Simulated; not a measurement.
# Ni_B (−2) in a 54-atom cell of BP (F-43m), part 2 of 2

How does the lattice of BP (F-43m) respond to Ni_B at charge −2, and which states lie at the filling edge? The model is a cell of 54 host atoms with 1 B taken out and 1 Ni put in.

Plane-wave PAW DFT, r2SCAN; relaxation and single points of a defect supercell at fixed charge in a uniform background.

So far: The structure; Relaxation, r2SCAN.

### Step 2. Relaxation, r2SCAN (continued)

Level of this step: plane-wave PAW DFT, r2SCAN; relaxation of all atoms of a defect supercell at fixed charge in a uniform background; PAW set soft_1.

The steps of the relaxation:

```
step  energy less that of the first step (eV)  largest force component (eV/Å)
   1                                   0.0000                          3.3982
   2                                  -1.8728                          1.0267
   3                                  -2.2074                          0.1427
   4                                  -2.1952                          0.3083
   5                                  -2.2159                          0.0323
   6                                  -2.2161                          0.0169
   7                                  -2.2163                          0.0159
```

Relaxation step 4 was tried and not accepted.

The atoms that moved most (Å, from the sites as typed, ahead of the random displacement, the mean shift of all atoms taken out):

```
atom      dx      dy      dz  length
 P22  -0.084  -0.073  -0.080   0.137
 P28   0.070  -0.049   0.072   0.112
 P24   0.032   0.057  -0.021   0.069
Ni47  -0.005  -0.066  -0.018   0.068
 P40  -0.017   0.049   0.027   0.058
 B41  -0.022  -0.025  -0.021   0.039
 B45  -0.021  -0.019  -0.028   0.039
 B29  -0.028  -0.018  -0.019   0.039
```

The largest force component ends at 0.0159 eV/Å, within the tolerance of 0.02 eV/Å. The energy fell by 2.22 eV, counted from the randomly displaced start.

Neighbours of Ni47 at the end:

```
atom  distance (Å)
 P22         2.051
 P28         2.052
 P24         2.060
 P40         2.065
 B29         3.175
 B35         3.184
 B45         3.186
 B51         3.194
 B25         3.198
  B9         3.214
 B41         3.222
 B53         3.251
 B37         3.252
```

### Step 3. Single point

This run also reports how far each state near the gap is spread, and the spin density at the nuclei.

The input, qm2_M1.point/input.yaml:

```yaml
crystal:
  checkpoint: "../qm2_M1.relax.run"
  host: checkpoint
total_charge: -2
basis:
  ecutwfc: 500
  xc_grid: 2
hamiltonian:
  xc: r2scan
  pseudopotentials: { kind: paw, paw: { folder: soft_1 } }
kpoints:
  mp_grid: { grid: [2, 2, 2], shift: [0.5, 0.5, 0.5] }
magnetization:
  spin_polarized: true
  initial_magnetization: 1
  spin_locking: { lock_magnetization: hard }
scf:
  occupations: { method: fixed }
  max_iter: 100
output:
  forces: true
  eigenvalues: true
  charged_corrections:
    epsilon: 9.31
    static_epsilon: 9.42
    defect_position: [0.666667, 0.333333, 0.666667]
  eigenstates: { localisation: true }
  populations: true
  efg: {}
checkpoint:
  read: "../qm2_M1.relax.run"
  write: "../qm2_M1.point.run"
  compress: false
  write_wavefunctions: false
  write_every: 100000
```

Run with:

```sh
> dft run input.yaml --threads 4 --pin off --max-ram 7536MiB --backend cpu --events-out ev --progress --plain --runs-dir out
```

Numbers of over 12 decimals in the logs are rounded to 6 here.

Log:

```text
[...]
crystal.checkpoint: the structure is that of <dir>, a `relax` run, at its step 7: its result, under r2scan at a charge of -2 e; 54 atoms read, 1 with a starting moment; crystal.structure_sha256 for this input is
[...]
Crystal: 54 atoms, lattice volume = 630.129 Å³
Basis set: ecut = 500 eV, 16049 PW (Γ), exchange–correlation on 144×144×144 points (8 copies of the dense FFT grid, shifted against one another)
Bands: 171, of which v1, the nominal top of the filled ones, is band 117 counted from 1 (116 counted from 0)
Symmetry: 1 space group operations
[...]
k-points: 4 of 8 (time reversal used)
[...]
Stability of the state it starts from, as read at its close in the collinear treatment: not read, because the mixer in use, unlike msr1, does not test its closes by its own steps (another_mixer); its run was given moments
Starting moments: Σ|m| = 1 μB on 1 of 54 sites; this step starts from the density that it was given
[...]
SCF iter   1: F=—  HF=-30416.057667 eV  |F-HF|=—  |Δ(HF+E_count)|=         —  Δρ=7.25e-7 (↑7.25e-7 ↓7.18e-7)  dr2=8.13e-9  dr2_τ=6.30e-11  dr2_m=2.42e-11  M=1.000 μB ∫|m|=1.109 μB  β_m=1.20  ethr=1.10e-11  ⟨swp⟩=3.5  Hψ=3238  notcnv=0
[...]
SCF iter   2: F=-30416.057667 eV  HF=-30416.057667 eV  |F-HF|=1.39e-9  |Δ(HF+E_count)|=   1.42e-9  Δρ=5.39e-7 (↑5.39e-7 ↓5.39e-7)  dr2=4.90e-9  dr2_τ=3.22e-11  dr2_m=2.49e-12  M=1.000 μB ∫|m|=1.109 μB  ethr=3.49e-12  ⟨swp⟩=3.0  Hψ=2347  notcnv=0
SCF 1 converged in 2 iterations: F = -30416.057667 eV  dr2 = 4.90e-9
[...]
this state was not tested for a lower state beside it, because the mixer in use, unlike msr1, does not test its closes by its own steps (another_mixer; see scf.mixing.algorithm and scf.lower_state_search)
SCF converged after 2 iterations
Magnetization: 1.0000 μB (117.0000 up, 116.0000 down)
Absolute magnetization: 1.1105 μB (∫|ρ↑−ρ↓|, with the PAW one-centre terms)
[...]
Per-site moments (μB) at R_I (Å): [(-0.000473566, 0.810857), (0.012969, 0.803047), (0.00025841, 0.811375), [... 51 left out ...]
Free energy (F): -30416.057667 eV
[...]
Internal energy: -30416.057667 eV  (E = F + TS)
E sigma→0 (E₀):  -30416.057667 eV
Fermi energy:    10.955541 (↑ 10.649329, ↓ 10.955541) eV
[...]
--- Forces (eV/Å), atoms counted from 1 ---
  atom   1  B     -0.00016585    -0.00105251     0.00027752
  atom   2  P     -0.00363371    -0.00147403     0.00120423
  [... 2 atoms left out ...]
  atom   5  B      0.00342777    -0.00343593    -0.00180410
  [... 3 atoms left out ...]
  atom   9  B      0.00413639     0.00000687    -0.00679507
  [... 1 atom left out ...]
  atom  11  B     -0.00307122     0.00087656    -0.00083399
  [... 10 atoms left out ...]
  atom  22  P      0.01170288     0.00253092    -0.00535041
  [... 1 atom left out ...]
  atom  24  P      0.00572985    -0.00576212    -0.01028325
  atom  25  B     -0.00195390     0.00502264     0.00196259
  [... 2 atoms left out ...]
  atom  28  P      0.00591189    -0.00325629    -0.00302268
  [... 8 atoms left out ...]
  atom  37  B     -0.00033017    -0.00385141     0.00211136
  [... 2 atoms left out ...]
  atom  40  P      0.00237919     0.00030799     0.00500936
  [... 6 atoms left out ...]
  atom  47  Ni    -0.01596628     0.00841792     0.01562041
  [... 7 atoms left out ...]
  max |Σ_I F_I| component: 4.05e-3 eV/Å
--- PAW observables at the nuclei: V_zz in 10²¹ V/m², potentials from the cell's mean, atoms counted from 1 ---
  [... 8 lines on atoms farther from the defect left out ...]
  atom   5  B  V_zz =    -0.442994   η = 0.5799   by run symmetry: allowed
            electrostatic potential = -326.255088 V   contact ρ = 485.150993 e/Å³   contact ρ_s (e/Å³): all electrons -0.001287, valence +0.005318
  [... 6 lines on atoms farther from the defect left out ...]
  atom   9  B  V_zz =    -0.345871   η = 0.5475   by run symmetry: allowed
[...]
atom  11  B  V_zz =    -0.454321   η = 0.6399   by run symmetry: allowed
[...]
atom  22  P  V_zz =    -9.176739   η = 0.0407   by run symmetry: allowed
[...]
atom  24  P  V_zz =    -6.502913   η = 0.1237   by run symmetry: allowed
[...]
atom  25  B  V_zz =    -0.331435   η = 0.5736   by run symmetry: allowed
[...]
atom  28  P  V_zz =    -8.132218   η = 0.0875   by run symmetry: allowed
[...]
atom  37  B  V_zz =    -0.446062   η = 0.6002   by run symmetry: allowed
[...]
atom  40  P  V_zz =    -6.206233   η = 0.1096   by run symmetry: allowed
[...]
atom  47  Ni V_zz =    -9.190882   η = 0.7917   by run symmetry: allowed
[...]
--- Charged-cell corrections in eV (Makov–Payne, q = -2.000 e, ε = 9.310 of the electrons, 9.420 with the ions) ---
[...]
E_corr1          = +1.042146  (monopole, q²α_M/2εL)
  F Makov-Payne    = n/a  (the rows are of the electrons' constant alone; dft place-levels tells what screens the charge)
[...]
--- Band table (eV; the first three rows and the last of 8) ---
[...]
[... further k-points left out ...]
--- Löwdin populations: 54 sites ---
  site symbol       q [e]    m [muB]
     0      B      3.6532    -0.0012
     1      P      4.3173     0.0221
  [... 2 atoms left out ...]
     4      B      3.6767     0.0037
  [... 3 atoms left out ...]
     8      B      3.6703     0.0121
  [... 1 atom left out ...]
    10      B      3.6829    -0.0060
  [... 10 atoms left out ...]
    21      P      4.7013    -0.0087
  [... 1 atom left out ...]
    23      P      4.6089     0.1645
    24      B      3.6697     0.0131
  [... 2 atoms left out ...]
    27      P      4.6590     0.0735
  [... 8 atoms left out ...]
    36      B      3.6772     0.0038
  [... 2 atoms left out ...]
    39      P      4.6014     0.1791
  [... 6 atoms left out ...]
    46     Ni     17.5303     0.3547
  [... 7 atoms left out ...]
  spilling = 0.009617 (of n_electrons = 233.000000)
```

Elapsed: 64 s, on 4 threads of Arm Neoverse V1, shared host; peak memory 3.1 GiB.

From eigenstates.tsv, first k-point; energies on the run's zero. The participation number counts the atoms that a state is spread over, of 54; bands count from 0.

```
spin  band  energy (eV)  occupation  participation  largest share on  share
down   110        8.493        1.00            3.2              Ni47   0.55
down   111        8.558        1.00            2.7              Ni47   0.61
down   112        8.878        1.00           42.5              Ni47   0.07
down   113        8.895        1.00           44.1              Ni47   0.07
down   114       10.263        1.00            5.8              Ni47   0.37
down   115       10.956        1.00            6.7              Ni47   0.34
down   116       11.154        0.00            9.4              Ni47   0.29
down   117       11.245        0.00           50.9               P50   0.03
down   118       11.263        0.00           41.4              Ni47   0.08
down   119       11.281        0.00           49.2               P14   0.03
down   120       11.517        0.00           46.1               B39   0.03
  up   111        8.365        1.00            3.8              Ni47   0.50
  up   112        8.814        1.00           44.5              Ni47   0.05
  up   113        8.825        1.00           44.2              Ni47   0.06
  up   114       10.147        1.00            6.1              Ni47   0.35
  up   115       10.612        1.00            7.5              Ni47   0.30
  up   116       10.649        1.00            7.2              Ni47   0.31
  up   117       11.231        0.00           50.9               P48   0.03
  up   118       11.233        0.00           50.9               P50   0.03
  up   119       11.261        0.00           49.4               P14   0.03
  up   120       11.508        0.00           45.9               P50   0.03
  up   121       11.512        0.00           46.1               P42   0.03
```

Valence electrons by atom (Löwdin), nearest atoms first, with the excess over far atoms of the same element, which can also hold differences between inequivalent host sites (the log counts sites from 0):

```
atom  distance from the centre (Å)  electrons  excess
Ni47                          0.07     17.530       -
 P40                          2.02      4.601   0.282
 P24                          2.03      4.609   0.290
 P28                          2.08      4.659   0.340
 P22                          2.10      4.701   0.382
 B25                          3.20      3.670   0.017
  B9                          3.21      3.670   0.018
 B37                          3.21      3.677   0.025
```

The largest moments in the atoms' spheres: Ni47 0.37, P40 0.04, P24 0.04, P28 0.02, B25 0.01, P2 0.01 μB.

Contact couplings A = (2/3) μ0 ge μB gN μN ρs / (2S h), for each element's most abundant magnetic isotope:

```
atom  isotope  distance from the centre (Å)  contact spin density (e/Å³)  A (MHz)
 P40      31P                          2.02                        0.546    146.5
 P24      31P                          2.03                        0.472    126.6
 P28      31P                          2.08                        0.149     40.0
  P2      31P                          4.94                        0.139     37.3
 P22      31P                          2.10                       -0.110    -29.6
  P4      31P                          4.94                       0.0796     21.4
 P20      31P                          4.93                       0.0596     16.0
 P16      31P                          4.94                       0.0451     12.1
 P32      31P                          4.93                       0.0376     10.1
 B29      11B                          3.23                       0.0434      9.2
```

From the caveats of place-levels on the r2SCAN run of this state at a 2×2×2 shifted mesh, each cut to its opening words:

- charge −2 (1 μB): it parts from the run that its charge is read beside by 2 carriers, of which the mean alone is read, by its potential at epsilon 9.31, taken for that of held [...]
- charge −2 (1 μB): a band-filling correction moves a carrier to the host's band edge, which changes its energy by -0.382 eV
- charge −2 (1 μB): its alignment with the host at atomic sites is doubtful: the mean over the far sites moves by +0.2398 eV from their farther parts to their nearer, more than [...]
- charge −2 (1 μB): filled levels lie above empty ones at the fixed electron count
- charge −2 (1 μB): flagged: stability check not made

### Step 4. Outcome

```yaml
charge: −2
total_moment: 1.00 μB, locked in the input
energy_gained_in_the_first_finished_relaxation_of_this_state_as_set_up: 2.22 eV, from the randomly displaced start
largest_displacement_from_the_ideal_sites: 0.14 Å
neighbours_of_ni47: P 2.05, P 2.05, P 2.06, P 2.06, B 3.18, B 3.18, B 3.19, B 3.19, B 3.20, B 3.21, B 3.22 Å
move_of_ni47_off_its_site: 0.07 Å
states_at_the_filling_edge: highest filled above lowest empty
largest_moment_in_an_atom_s_sphere: 0.37 μB on Ni47
```

In words: At charge −2 the cell relaxes by 2.22 eV from its start (a figure that depends in part on that start) in its first finished relaxation; after the last one (r2SCAN) atoms stand up to 0.14 Å from the ideal sites. place-levels (r2SCAN) holds charge −2 at 1 μB, and puts (−1/−2) at 1.42 eV (with band filling) above the valence top, with a gap of 1.41 eV. The energy fell by 2.216 eV from the randomly displaced start; against the sites as typed, P22 ends farthest off, by 0.14 Å, once the mean shift is taken out. Against a neutral run at the same places, place-levels reads the difference in charge as narrow (1.26 Å where it is widest against the cell, wide from 1.36 Å); the carrier so read can be that of either run. Under r2SCAN at a 2×2×2 shifted mesh, the highest filled level lies above the lowest empty one, over k-points or spin channels, which fixed occupations don't describe. Under r2SCAN at a 2×2×2 shifted mesh, the place-levels run that reads this state adds a band-filling term of -0.38 eV, which it does where it finds carriers beyond a band edge of the host. What this leaves open: r2SCAN makes the gap too small and tends to spread out bound carriers.

[Logs are printed without paths, hosts, clocks, repeated set-up lines and the standing remarks that a program may print on its own settings, such as how far it seeks lower states.]

[Hosts, paths, dates, database ids (printed as entryN), source tags and the programs' standing remarks are cut or masked in the printed files.]

[A defect's name tells the site on which it was built; relaxed atoms can leave that site.]

[For some hosts the program warned that the k-mesh of the response run may be too coarse for force constants and the static dielectric constant; such warnings are not shown here.]
